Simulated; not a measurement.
## TaC (Fm-3m): pressure against volume, fitted and tested on a withheld row

The database entry behind the starting cell differs from later determinations by our own check (0.1 to 0.3 % short, probably kX units), so it need not match the best structure at ambient conditions.

System: TaC (Fm-3m), 1 C and 1 Ta in the cell. From the study “TaC (Fm-3m): zone-centre modes under pressure”.

Method: DFT PBEsol, scalar-relativistic, plane waves, PAW; PAW set soft_1. Settings shared by all rows: cutoff 420 eV, 16×16×16 k-mesh. Spin-orbit coupling is left out, which can matter for the heavy elements here. The runs are without spin polarisation, although the cell has an odd electron count. The PAW files were made for PBE; the program adapts parts of them to the functional of the run, but their partial waves stay those of PBE, an approximation that was not tested in this session. Only the zone centre was solved, so an instability at another wavevector cannot show here.

Each row is one cell with its response, relaxed at fixed volume as far as symmetry leaves anything free; energies are extrapolated to zero smearing, and E0 is that at rest; shape and atoms are relaxed in each cell where symmetry leaves them free; all runs use 16×16×16 k points and Methfessel-Paxton smearing of 0.2 eV.

Results; the value marked ? is withheld:

```csv
volume (Å³/atom),pressure (GPa)
9.8438,45.26
10.063,34.23
10.281,24.29
10.5,15.34
10.719,7.27
10.828,3.54
10.938,0.00
11.156,-6.56
11.375,?
11.594,-17.79
```

**Question.** Choose a law, fit it, and give the withheld pressure (volume = 11.375 Å³/atom).

**Law.** The bulk modulus is B = −dP/d ln V, and it changes with volume, so the pressure is fitted as a parabola in u = ln(V/10.828). In symbols, P = c0 + c1 u + c2 u², with pressure in GPa.

**Fit.** Least squares on 9 rows gives c0 = 3.5043, c1 = -363.273 and c2 = 774.395.

```csv
volume (Å³/atom),u,computed,fit,computed − fit
9.8438,-0.095294,45.26,45.154,0.106
10.063,-0.07327,34.23,34.279,-0.049
10.281,-0.051838,24.29,24.417,-0.127
10.5,-0.03076,15.34,15.411,-0.071
10.719,-0.010118,7.27,7.259,0.011
10.828,0,3.54,3.504,0.036
10.938,0.010108,0.00,-0.088,0.088
11.156,0.029842,-6.56,-6.647,0.087
11.594,0.068352,-17.79,-17.708,-0.082
```

At V = 10.828, where u = 0, the slope gives B = −dP/d ln V = 363 GPa. The fit crosses zero pressure at u = 0.00985, V = 10.94 Å³/atom.

**Prediction.** At volume = 11.375 Å³/atom, u = 0.049283, so the law predicts -12.518 GPa. The computed value is -12.46 GPa, 0.058 above the prediction (0.5 % of it). The row lies between fitted rows, so this is an interpolation. The miss is smaller than the rms residual of the fit, 0.080.

Wall times in the study that this comes from, which may hold more runs than are used here (PBEsol, TaC, 2 atoms, k-mesh 16×16×16, cutoff 420 eV), all on 4 threads of Intel Xeon at 2.70GHz, shared host:

| run | runs | wall time |
| --- | --- | --- |
| cell relaxation | 2 | 4.1 to 5.2 s each |
| DFPT phonons | 10 | 10 to 15 s each |
| SCF | 9 | 1 to 1.5 s each |

[Logs are printed without paths, hosts, clocks, repeated set-up lines and the standing remarks that a program may print on its own settings, such as how far it seeks lower states.]

[Hosts, paths, dates, database ids (printed as entryN), source tags and the programs' standing remarks are cut or masked in the printed files.]
